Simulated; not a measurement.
# Band gap of Ga2Se3 (Imm2) from density functionals to GW, part 2 of 2

Wanted: a ladder of band gaps for Ga2Se3 (Imm2), from density functionals to G0W0.

Density functionals, hybrids and G0W0, plane waves, PAW. Known limits of the many-body steps: finite bands, screening cutoff and k mesh; no spin-orbit coupling in G0W0; d shells not analysed.

So far. Step 4 (HSE06 on the 4×4×4 mesh): Over mesh and listed points the gap is 1.588 eV, from k = (0.500, -0.500, 0.500) to k = Γ. The least direct gap found is 1.711 eV, at k = Γ. HSE06 against LDA: 1.588 − 0.412 = +1.176 eV. The runs also differ in mesh (8×8×8 and 4×4×4), so how much of this comes from the functional alone is not known. Step 5 (G0W0@LDA, 6×6×6 mesh, 1002 empty bands, screening to …): Over 19 of 46 irreducible mesh points the G0W0 gap is 1.543 eV, from k = (-0.500, -0.500, -0.500) to k = Γ.

In doubt: masses and optical values from hybrid runs of this build are listed as unsure (step 6), which bears on the screening that GW takes from such a start.

### Step 6. G0W0@HSE06, 6×6×6 mesh, 465 empty bands, screening to 138 eV, PAW set soft_1 files

This step: G0W0 on HSE06, plane waves, PAW; PAW set soft_1.

File input.yaml:

```yaml
crystal:
  lattice:
    - [-1.92872822, 5.83371546, 2.81172783]
    - [1.92872822, -5.83371546, 2.81172783]
    - [1.92872822, 5.83371546, -2.81172783]
  atoms:
    - { symbol: Ga, position: [0.66911762, 0.00901808, 0.66009953] }
    - { symbol: Ga, position: [0.34891855, 0.00901808, 0.33990047] }
    - { symbol: Se, position: [0.3976343, 0.23642511, 0.16120919] }
    - { symbol: Se, position: [0.07521592, 0.23642511, 0.83879081] }
    - { symbol: Se, position: [0.7591136, 0.25911361, 0.5] }
kpoints:
  mp_grid: { grid: [6, 6, 6] }
hamiltonian:
  xc: hse06
  pseudopotentials: { kind: paw, paw: { folder: soft_1 } }
scf:
  occupations: { method: fixed }
gw:
  n_empty_bands: 465
  ecut_chi: 138
  qp_bands: [v2, c2]
  qp_kpoints: band_edges
  screening: { model: contour_deformation }
```

On the command line:

```bash
> dft run input.yaml --threads 3 --pin off --max-ram 92160MiB --backend cuda --events-out ev --progress --plain --runs-dir out --devices 1 --max-vram 13GiB
```

Numbers of over 12 decimals in the logs are rounded to 6 here.

Log:

```text
GPUs: using 1 of 1 available (devices: 1).
[...]
GPU FFT provider: cuFFT
GPU libraries: cuBLAS 13.8.2, cuFFT 12.4.0, cuSOLVER 12.3.4
Crystal: 5 atoms, lattice volume = 126.546 Å³
Basis set: ecut = 420 eV, 2513 PW (Γ)
Bands: 45, of which v1, the nominal top of the filled ones, is band 37 counted from 1 (36 counted from 0)
Symmetry: 4 space group operations
[...]
k-points: 46 of 216 (time reversal used)
[...]
3    38      8.8854    -8.8507    -3.6009   -12.5889  0.8091     9.0229     9.0227  root
     3    39      9.0022    -6.3174    -3.5497    -9.8327  0.8204     8.9678     8.9678  root
[...]
45    36      4.4164   -18.1445     1.4478   -16.3085  0.7906     4.0266     4.0283  root
    45    37      6.2598   -18.0244     1.6940   -15.9044  0.7814     5.8313     5.8337  root
    45    38      8.8394    -8.7155    -3.7153   -12.5533  0.8102     8.9620     8.9618  root
    45    39      8.8791    -6.7013    -3.5630   -10.2628  0.8199     8.8776     8.8776  root
[key lines of the parts left out:]
Free energy (F): -23981.877921 eV
Fermi energy:    6.259783 eV
```

Elapsed: 9.7 min, on 1 × NVIDIA H100 80GB HBM3 (shared by 6 runs) with 3 threads of AMD EPYC 7R13 (Zen 3), shared host; peak memory 5.1 GiB.

This step gave:

```yaml
bands_summed: 502
rpa_eps_infinity_on_this_mesh_eigenvalues: 5.378, 5.553, 5.767
plane_waves_in_the_screening_matrix: 485
g0w0_gap_over_the_corrected_points: 2.137 eV
k_of_the_valence_top: -0.5, -0.5, -0.5
k_of_the_conduction_bottom: 0, 0, 0
starting_gap_on_the_mesh: 1.576 eV
z_at_the_valence_top: 0.7814
z_at_the_conduction_bottom: 0.8135
least_direct_g0w0_gap_over_the_corrected_points: 2.257 eV
```

Over 20 of 46 irreducible mesh points the G0W0 gap is 2.137 eV, from k = (-0.500, -0.500, -0.500) to k = Γ. The HSE06 gap of this run on the mesh is 1.576 eV. The two states that bound the G0W0 gap lie that far apart at the start, so the correction of the gap is 2.137 − 1.576 = +0.561 eV. G0W0@HSE06 against G0W0@LDA with 502 bands (a further run, in the table below): 2.137 − 1.642 = +0.495 eV, with the same mesh, files and cutoffs, and both edges at the same k points.

### Step 7. All levels together

Each gap is the least one over the points named; times are wall times on shared hosts, not benchmarks. A G0W0 time includes the run's own self-consistent start. Runs with listed points see these and the mesh alone, so an edge that moves elsewhere is missed. Rows marked * are further runs, not shown as steps, whose inputs differ from the G0W0 step on the same start in the columns given; solver thresholds can differ too. Symmetry makes (0.500, -0.500, 0.500) and (-0.500, -0.500, -0.500) one point.

| level | mesh | files, cutoff | bands summed, screening | points | gap (eV) | valence top | conduction bottom | least direct gap (eV) | time |
| --- | --- | --- | --- | --- | --- | --- | --- | --- | --- |
| LDA | 8×8×8 | soft_1 PAW, 420 eV | - | mesh and path | 0.412 | (0.500, -0.500, 0.500) | Γ | 0.539 | 15 s |
| LDA+SOC | 8×8×8 | soft_1 PAW, 420 eV | - | mesh and listed points | 0.416 | (0.500, -0.500, 0.500) | Γ | 0.522 | 23 s |
| HSE06 | 4×4×4 | soft_1 PAW, 420 eV | - | mesh and listed points | 1.588 | (0.500, -0.500, 0.500) | Γ | 1.711 | 40 s |
| G0W0@LDA* | 6×6×6 | soft_1 PAW, 420 eV | 201, 69 eV | 19 of 46 irreducible mesh points | 1.560 | (-0.500, -0.500, -0.500) | Γ | 1.683 | 82 s |
| G0W0@LDA* | 6×6×6 | soft_1 PAW, 420 eV | 502, 138 eV | 19 of 46 irreducible mesh points | 1.642 | (-0.500, -0.500, -0.500) | Γ | 1.760 | 5 min |
| G0W0@LDA | 6×6×6 | soft_1 PAW, 420 eV | 1039, 230 eV | 19 of 46 irreducible mesh points | 1.543 | (-0.500, -0.500, -0.500) | Γ | 1.657 | 16 min |
| G0W0@LDA* | 4×4×4 | soft_1 PAW, 420 eV | 502, 138 eV | 10 of 18 irreducible mesh points | 1.657 | (-0.500, -0.500, -0.500) | Γ | 1.775 | 47 s |
| G0W0@HSE06 | 6×6×6 | soft_1 PAW, 420 eV | 502, 138 eV | 20 of 46 irreducible mesh points | 2.137 | (-0.500, -0.500, -0.500) | Γ | 2.257 | 9.7 min |

### Step 8. Summary of results

```
LDA, over mesh and path                                             : 0.412 eV
LDA+SOC, over mesh and listed points                                : 0.416 eV
HSE06, over mesh and listed points                                  : 1.588 eV
G0W0@LDA (1039 bands, 6×6×6), over 19 of 46 irreducible mesh points : 1.543 eV
G0W0@HSE06, over 20 of 46 irreducible mesh points                   : 2.137 eV
known limits                                                        : finite bands, screening cutoff and k mesh; no spin-orbit coupling in G0W0; d shells not analysed
```

In words: The rows run from 0.412 eV (LDA) to 2.137 eV (G0W0@HSE06). They differ in mesh, bands and screening cutoff of G0W0 and the points over which the gap was sought as well as in level, so only pairs that share these are like for like. LDA+SOC against LDA: 0.416 − 0.412 = +0.004 eV, with the same mesh, set of files (read in its fully relativistic form for the spin-orbit run) and cutoff, and both edges at the same k points. The spin-orbit run sees mesh and listed points alone, so its gap is an upper bound: the coupling can move an edge off these points, the more so as this crystal has no centre of inversion, and the change over the zone, its sign included where it is small, is not known. G0W0@HSE06 against G0W0@LDA with 502 bands: 2.137 − 1.642 = +0.495 eV, with the same mesh, files and cutoffs, and both edges at the same k points. G0W0@LDA (1039 bands, 6×6×6) moves the gap of its own start on the mesh by 1.543 − 0.410 = +1.133 eV, between the same two levels. Both edges that LDA shows over mesh and path lie at k points where levels were corrected. Levels at other points were not corrected, so a lower G0W0 gap elsewhere in the zone is not ruled out. G0W0@HSE06 moves the gap of its own start on the mesh by 2.137 − 1.576 = +0.561 eV, between the same two levels. Both edges that HSE06 shows over mesh and listed points lie at k points where levels were corrected. Levels at other points were not corrected, so a lower G0W0 gap elsewhere in the zone is not ruled out. What spin-orbit coupling does to the G0W0 levels was not computed, so no sum with the G0W0 gap is formed. For G0W0@LDA: from 201 bands and 69 eV to 1039 bands and 230 eV the gap moves by 1.543 − 1.560 = −0.017 eV (rung by rung 1.560, 1.642, 1.543 eV); bands and screening cutoff rise together, so their parts are not told apart. The gap turns back along the series (1.560, 1.642, 1.543 eV), so no line is drawn and the limit is not known. The other G0W0 rows are shown at one basis each (502 bands), so their distance from the limit is not known here. With the 4×4×4 mesh in place of the 6×6×6 mesh and all else as in the G0W0@LDA row with 502 bands, the gap differs by 1.657 − 1.642 = +0.015 eV, and that of the start by 0.407 − 0.410 = −0.003 eV. For G0W0@LDA (1039 bands, 6×6×6): the program marks 14 of the 76 corrected levels as in doubt (Σc rises), neither edge state among them. The G0W0 runs are scalar-relativistic. One-shot GW is known to converge slowly in bands for compounds with shallow d shells. The cell holds Ga; the filling of the d shell and its place against the gap were not analysed here. G0W0 is shown with one set of atomic data (soft_1 PAW), so the error from the files is not known here.

[Paths, hosts, dates, memory and timing lines, banners, echoed tables and standing remarks are left out of the program output.]

[Logs are printed without paths, hosts, clocks, repeated set-up lines and the standing remarks that a program may print on its own settings, such as how far it seeks lower states.]

[Runs of the session that timed out or met a known fault of the program may be left out.]

[Cells called generated may have been cut or substituted from an entry of the Crystallography Open Database or the Materials Project.]

[Hosts, paths, dates, database ids (printed as entryN), source tags and the programs' standing remarks are cut or masked in the printed files.]

[Where an RPA ε∞ is given, it is that of the G0W0 mesh and is not shown converged in it. Names of k-points follow the symmetry that the program found, which can be lower than the space group named. Band edges on a path are those of the sampled points; other points can move an edge, and change direct to indirect where valleys lie close.]

[Hybrid gaps are those of their k-mesh and are not shown converged in it.]
